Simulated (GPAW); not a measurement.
Ca2NF (R-3m), N K edge of atom 4, with 6 Ca at 2.40 Å (octahedral, site symmetry -3m). Method: GPAW, LDA, full core hole (charged cell), 12-atom cell with 6.1 Å between holes, 4×4×4 k points, dipole transitions, Gaussian full width 0.9 eV up to 4 eV, rising linearly to 3.5 eV at 25 eV.

```xyz
4
Lattice="1.7717 1.0229 5.8215 -1.7717 1.0229 5.8215 0.0000 -2.0458 5.8215" Properties=species:S:1:pos:R:3 pbc="T T T"
Ca    0.0000    0.0000   12.8993
Ca    0.0000    0.0000    4.5653
F     0.0000    0.0000    8.7323
N     0.0000    0.0000    0.0000
```

Energy from the lowest empty level; a common scale on which the isotropic spectrum has a mean of 1 over the first 20 eV.

```
E (eV)  curve 1  curve 2
 -2.00     0.00     0.00
 -1.25     0.00     0.00
 -0.50     0.00     0.00
  0.25     0.04     0.04
  1.00     0.22     0.30
  1.75     0.49     1.18
  2.50     1.10     2.34
  3.25     1.94     2.50
  4.00     2.67     2.05
  4.75     1.77     1.96
  5.50     2.52     1.79
  6.25     2.32     1.51
  7.00     0.85     1.21
  7.75     0.49     1.09
  8.50     0.75     0.96
  9.25     1.05     0.93
 10.00     1.12     0.86
 10.75     1.09     0.60
 11.50     1.09     0.40
 12.25     1.09     0.50
 13.00     1.00     0.78
 13.75     0.75     0.93
 14.50     0.53     0.84
 15.25     0.44     0.72
 16.00     0.41     0.64
 16.75     0.39     0.56
 17.50     0.42     0.49
 18.25     0.51     0.51
 19.00     0.64     0.65
 19.75     0.78     0.93
 20.50     0.93     1.31
 21.25     1.08     1.63
 22.00     1.22     1.70
 22.75     1.32     1.47
 23.50     1.31     1.11
 24.25     1.15     0.79
 25.00     0.91     0.57
 25.75     0.69     0.47
 26.50     0.57     0.45
 27.25     0.57     0.50
 28.00     0.64     0.59
```

Q: The curves are for the electric vector along different Cartesian axes of the cell as given, averaged over the symmetry-equivalent atoms. Which is which?

Curve 1: along x (⊥ c) (the other in-plane axis gives the same curve within 3 %), main maxima 3.9 eV (2.68), 5.8 eV (2.77) and 23.1 eV (1.33). Curve 2: along z (c), main maxima 3.0 eV (2.56), 13.8 eV (0.93) and 21.8 eV (1.71). A K edge sees empty p states on the absorber. Each direction probes the empty orbitals that point along it. The holes are only 6.1 Å apart, so the shape is probably not converged with cell size; no larger cell was run here. The mesh is coarse (0.31 Å⁻¹ between points), so small maxima may be mesh ripples.

What the underlying runs cost (GPAW, LDA, Ca2NF, cutoff 500 eV), all on 4 MPI ranks of Intel Xeon Platinum 8488C (Sapphire Rapids), shared host:

| run | atoms | k-mesh | spectrum's k-mesh | empty bands | core hole | wall time |
| --- | --- | --- | --- | --- | --- | --- |
| SCF | 4 | 8×8×8 | – | – | – | 30 s |
| core-level spectrum | 12 | 3×3×3 | 4×4×4 | 116 | FCH | 86 s |

[Banner, clock and machine lines of the logs are left out without a mark of their own.]

[Logs are printed without paths, hosts, clocks, repeated set-up lines and the standing remarks that a program may print on its own settings, such as how far it seeks lower states.]

[Hosts, paths, dates, database ids (printed as entryN), source tags and the programs' standing remarks are cut or masked in the printed files.]

[Lists of maxima count a maximum above −3 eV only where it reaches 4 % of the highest in the window and stands out from its surroundings by 2 % of it (1.5 % where it reaches 55 %); shoulders and weaker maxima are passed over, and of the rest the first, up to two pre-edge ones and the few strongest are named.]
